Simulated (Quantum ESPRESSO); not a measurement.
## KNiF3: magnetism against volume

Wanted: the trend of the moments of KNiF3 with volume.

Program: Quantum ESPRESSO 7.5. Level of theory: PBE with U = 6 eV on Ni d (ortho-atomic projectors); plane waves with GBRV 1.5 PBE potentials, no spin-orbit coupling. Results are calculated unless marked as measured.

This is a report of a sequence of runs, with most program output left out.

The database entry behind the starting cell differs from later determinations by our own check (about 0.35 % short), so it need not match the best structure at ambient conditions.

### 1. Starting point

Symmetry: Pm-3m, No. 221, cubic system. The conventional cell has a = 4.000 Å, b = 4.000 Å, c = 4.000 Å, α = 90.00°, β = 90.00°, γ = 90.00°. Nearest to K lie 12 F at 2.83 Å. Nearest to Ni lie 6 F at 2.00 Å. F has 2 Ni at 2.00 Å and 4 K at 2.83 Å nearest. Farther neighbours and most contacts between anions are not listed.

The cell comes from the Crystallography Open Database.

### 2. Volume 0.92, ferro +

All lengths scale alike; the factor is that of the volume. Atoms keep their fractional places. Seeded atoms are those given a starting moment.

Contents of pw.in:

```
&CONTROL
  calculation = 'scf'
  prefix = 'pwscf'
  outdir = './tmp'
  pseudo_dir = './pseudo'
  disk_io = 'nowf'
  tprnfor = .true.
  tstress = .true.
/
&SYSTEM
  ibrav = 0
  nat = 5
  ntyp = 3
  ecutwfc = 40
  ecutrho = 280
  nbnd = 34
  occupations = 'smearing'
  smearing = 'fd'
  degauss = 0.00367493
  nspin = 2
  starting_magnetization(1) = 0
  starting_magnetization(2) = 0.1111
  starting_magnetization(3) = 0
/
&ELECTRONS
  conv_thr = 1d-08
  electron_maxstep = 150
  mixing_beta = 0.3
/
ATOMIC_SPECIES
K      39.0983 k_pbe_v1.4.uspp.F.UPF
Ni     58.6934 ni_pbe_v1.4.uspp.F.UPF
F      18.9984 f_pbe_v1.4.uspp.F.UPF
CELL_PARAMETERS bohr
   7.3517060537    0.0000000000    0.0000000000
   0.0000000000    7.3517060537    0.0000000000
   0.0000000000    0.0000000000    7.3517060537
ATOMIC_POSITIONS crystal
K       0.0000000000    0.0000000000    0.0000000000
Ni      0.5000000000    0.5000000000    0.5000000000
F       0.5000000000    0.5000000000    0.0000000000
F       0.0000000000    0.5000000000    0.5000000000
F       0.5000000000    0.0000000000    0.5000000000
K_POINTS automatic
6 6 6 0 0 0
HUBBARD {ortho-atomic}
U Ni-3d 6.0000
```

Command:

```sh
$ OMP_NUM_THREADS=1 mpirun -n 2 pw.x -nk 2 -in pw.in > pw.out
```

Run time: 32 s. Hardware: 2 MPI ranks of Intel Xeon Platinum 8259CL at 2.50GHz (Skylake/Cascade Lake), shared host; peak memory 0.32 GiB; 63 s of CPU time.

Spin moment in the atom's sphere by atom:

```tsv
atom	spin moment in the atom's sphere (μB)
K1	0.00
Ni2	1.76
F3	0.05
F4	0.05
F5	0.05
```

This step gave:

```
smearing term TS       : 5.09e-16 eV
pressure               : 14.21 GPa
magnetization          : 2 μB
absolute magnetization : 2.027 μB
final state            : ferromagnetic
```

### 3. Volume 0.92, antiferro q=(0,1/2,1/2) +-

The wavevector q is in fractions of the reciprocal vectors of the crystal's primitive cell, as the cells of these inputs are built from it; moments change sign between cells as cos(2π q·R).

Contents of pw.in:

```
&CONTROL
  calculation = 'scf'
  prefix = 'pwscf'
  outdir = './tmp'
  pseudo_dir = './pseudo'
  disk_io = 'nowf'
  tprnfor = .true.
  tstress = .true.
/
&SYSTEM
  ibrav = 0
  nat = 10
  ntyp = 4
  ecutwfc = 40
  ecutrho = 280
  nbnd = 62
  occupations = 'smearing'
  smearing = 'fd'
  degauss = 0.00367493
  nspin = 2
  starting_magnetization(1) = 0
  starting_magnetization(2) = 0.1111
  starting_magnetization(3) = -0.1111
  starting_magnetization(4) = 0
/
&ELECTRONS
  conv_thr = 2d-08
  electron_maxstep = 150
  mixing_beta = 0.3
/
ATOMIC_SPECIES
K      39.0983 k_pbe_v1.4.uspp.F.UPF
Ni1    58.6934 ni_pbe_v1.4.uspp.F.UPF
Ni2    58.6934 ni_pbe_v1.4.uspp.F.UPF
F      18.9984 f_pbe_v1.4.uspp.F.UPF
CELL_PARAMETERS bohr
   7.3517060537    0.0000000000    0.0000000000
   0.0000000000   14.7034121074    0.0000000000
   0.0000000000    7.3517060537    7.3517060537
ATOMIC_POSITIONS crystal
K       0.0000000000    0.0000000000    0.0000000000
K       0.0000000000    0.5000000000    0.0000000000
Ni1     0.5000000000    0.0000000000    0.5000000000
Ni2     0.5000000000    0.5000000000    0.5000000000
F       0.5000000000    0.2500000000    0.0000000000
F       0.5000000000    0.7500000000    0.0000000000
F       0.0000000000    0.0000000000    0.5000000000
F       0.0000000000    0.5000000000    0.5000000000
F       0.5000000000    0.7500000000    0.5000000000
F       0.5000000000    0.2500000000    0.5000000000
K_POINTS automatic
6 3 6 0 0 0
HUBBARD {ortho-atomic}
U Ni1-3d 6.0000
U Ni2-3d 6.0000
```

Run time: 3.3 min. Hardware: 2 MPI ranks; peak memory 0.64 GiB; 6.6 min of CPU time.

Spin moment in the atom's sphere by atom:

```tsv
atom	spin moment in the atom's sphere (μB)
K1	0.00
K2	0.00
Ni3	1.73
Ni4	-1.73
F5	0.00
F6	0.00
F7	0.05
F8	-0.05
F9	0.00
F10	0.00
```

Numbers from this step:

- smearing term TS: 5.09e-16 eV
- pressure: 13.71 GPa
- magnetization: 0 μB
- absolute magnetization: 3.885 μB
- final state: antiferromagnetic

### 4. Volume 0.92, no spin polarisation

Contents of pw.in:

```
&CONTROL
  calculation = 'scf'
  prefix = 'pwscf'
  outdir = './tmp'
  pseudo_dir = './pseudo'
  disk_io = 'nowf'
  tprnfor = .true.
  tstress = .true.
/
&SYSTEM
  ibrav = 0
  nat = 5
  ntyp = 3
  ecutwfc = 40
  ecutrho = 280
  nbnd = 33
  occupations = 'smearing'
  smearing = 'fd'
  degauss = 0.00367493
/
&ELECTRONS
  conv_thr = 1d-08
  electron_maxstep = 150
  mixing_beta = 0.3
/
ATOMIC_SPECIES
K      39.0983 k_pbe_v1.4.uspp.F.UPF
Ni     58.6934 ni_pbe_v1.4.uspp.F.UPF
F      18.9984 f_pbe_v1.4.uspp.F.UPF
CELL_PARAMETERS bohr
   7.3517060537    0.0000000000    0.0000000000
   0.0000000000    7.3517060537    0.0000000000
   0.0000000000    0.0000000000    7.3517060537
ATOMIC_POSITIONS crystal
K       0.0000000000    0.0000000000    0.0000000000
Ni      0.5000000000    0.5000000000    0.5000000000
F       0.5000000000    0.5000000000    0.0000000000
F       0.0000000000    0.5000000000    0.5000000000
F       0.5000000000    0.0000000000    0.5000000000
K_POINTS automatic
6 6 6 0 0 0
HUBBARD {ortho-atomic}
U Ni-3d 6.0000
```

Elapsed: 18 s, on 2 MPI ranks; peak memory 0.2 GiB; 35 s of CPU time.

Numbers from this step:

| Item | Value |
| --- | --- |
| smearing term TS | 0.01289 eV |
| pressure | 8.810 GPa |
| final state | non-magnetic (no spin polarisation) |

### 5. Volume 1.08, ferro +

pw.in: that of step 4 with these lines changed.

```diff
@@ -15,3 +15,3 @@
   ecutrho = 280
-  nbnd = 33
+  nbnd = 34
   occupations = 'smearing'
@@ -19,2 +19,6 @@
   degauss = 0.00367493
+  nspin = 2
+  starting_magnetization(1) = 0
+  starting_magnetization(2) = 0.1111
+  starting_magnetization(3) = 0
 /
@@ -30,5 +34,5 @@
 CELL_PARAMETERS bohr
-   7.3517060537    0.0000000000    0.0000000000
-   0.0000000000    7.3517060537    0.0000000000
-   0.0000000000    0.0000000000    7.3517060537
+   7.7553269254    0.0000000000    0.0000000000
+   0.0000000000    7.7553269254    0.0000000000
+   0.0000000000    0.0000000000    7.7553269254
 ATOMIC_POSITIONS crystal
```

The job ended after 33 s (2 MPI ranks; peak memory 0.35 GiB).

This step gave:

```yaml
smearing_term_ts: 1.05e-15 eV
pressure: -2.194 GPa
magnetization: 2 μB
absolute_magnetization: 2.024 μB
final_state: ferromagnetic
largest_moment: 1.792 μB
```

### 6. An input with a fault

One input was spoiled on purpose, to see how the program answers.

pw.in: that of step 5 with these lines changed.

```diff
@@ -13,2 +13,3 @@
   ntyp = 3
+  input_dft = 'pbe96x'
   ecutwfc = 40
@@ -26,3 +27,3 @@
   conv_thr = 1d-08
-  electron_maxstep = 150
+  electron_maxstep = 75
   mixing_beta = 0.3
@@ -33,6 +34,6 @@
 F      18.9984 f_pbe_v1.4.uspp.F.UPF
-CELL_PARAMETERS bohr
-   7.7553269254    0.0000000000    0.0000000000
-   0.0000000000    7.7553269254    0.0000000000
-   0.0000000000    0.0000000000    7.7553269254
+CELL_PARAMETERS angstrom
+   4.0000000000    0.0000000000    0.0000000000
+   0.0000000000    4.0000000000    0.0000000000
+   0.0000000000    0.0000000000    4.0000000000
 ATOMIC_POSITIONS crystal
```

The job ended after 49 s (2 MPI ranks; peak memory 0.33 GiB).

Convergence was reached, yet the input spoils the result.

The fault in the input: a mistyped functional, which the program reads as gradient terms without local exchange and correlation.

The two runs compared:

```tsv
quantity	this run	same start on sound input	difference
largest moment (μB)	1.5747	1.7760	-0.201
magnetization (μB)	1.932	2	-0.0680
absolute magnetization (μB)	1.933	2.025	-0.0920
```

One result that differs is the largest moment, 1.57 μB against 1.78 μB.

### 7. The series

The runs not shown differ from these in the moved quantity alone.

States, by row:

```tsv
volume	ferro +	antiferro q=(0,1/2,1/2) +-	no spin polarisation
0.92	ferromagnetic	antiferromagnetic	non-magnetic
0.96	ferromagnetic	antiferromagnetic	non-magnetic
1	ferromagnetic	antiferromagnetic	non-magnetic
1.04	ferromagnetic	antiferromagnetic	non-magnetic
1.08	ferromagnetic	antiferromagnetic	non-magnetic
```

Largest site moment against volume:

```tsv
volume (factor)	ferro + (μB)	antiferro q=(0,1/2,1/2) +- (μB)
0.9200	1.76	1.73
0.9600	1.77	1.74
1.0000	1.78	1.75
1.0400	1.78	1.76
1.0800	1.79	1.77
```

Table of energy less that of the parallel start by volume; values in meV a seeded atom:

```tsv
volume (factor)	antiferro q=(0,1/2,1/2) +-	no spin polarisation
0.9200	-61.3	2380
0.9600	-53.2	2463
1.0000	-46.4	2537
1.0400	-40.8	2602
1.0800	-36.1	2661
```

Table of energy over the lowest by volume; values in meV an atom:

```tsv
volume (factor)	ferro +	antiferro q=(0,1/2,1/2) +-	no spin polarisation
0.9200	96.5	84.3	573
0.9600	53.0	42.4	546
1.0000	25.6	16.3	533
1.0400	11.1	2.96	532
1.0800	7.22	0	539
```

### 8. Outcome

- moment, parallel start: 1.76 to 1.79 μB
- states met from these starts: antiferromagnetic and ferromagnetic

The moment of the parallel start goes from 1.76 μB at 0.92 to 1.79 μB at 1.08. The net moment of the cell goes from 2 to 2 μB. The radius of the spheres follows the nearest distance, so part of the change of the site moments is the spheres'. The largest moment of the start antiferro q=(0,1/2,1/2) +- lies between 1.73 and 1.77 μB. The start antiferro q=(0,1/2,1/2) +- lies under the parallel one at every finished point, by 36.1 to 61.3 meV a seeded atom.

[Logs and program files are shortened in this print: banners, set-up blocks, solver, clock and traceback lines can be left out without a mark of their own.]

[Logs are printed without paths, hosts, clocks, repeated set-up lines and the standing remarks that a program may print on its own settings, such as how far it seeks lower states.]

[Hosts, paths, dates, database ids (printed as entryN), source tags and the programs' standing remarks are cut or masked in the printed files.]

[Where a cell is said to come from a database of computed structures, the database is the Materials Project.]
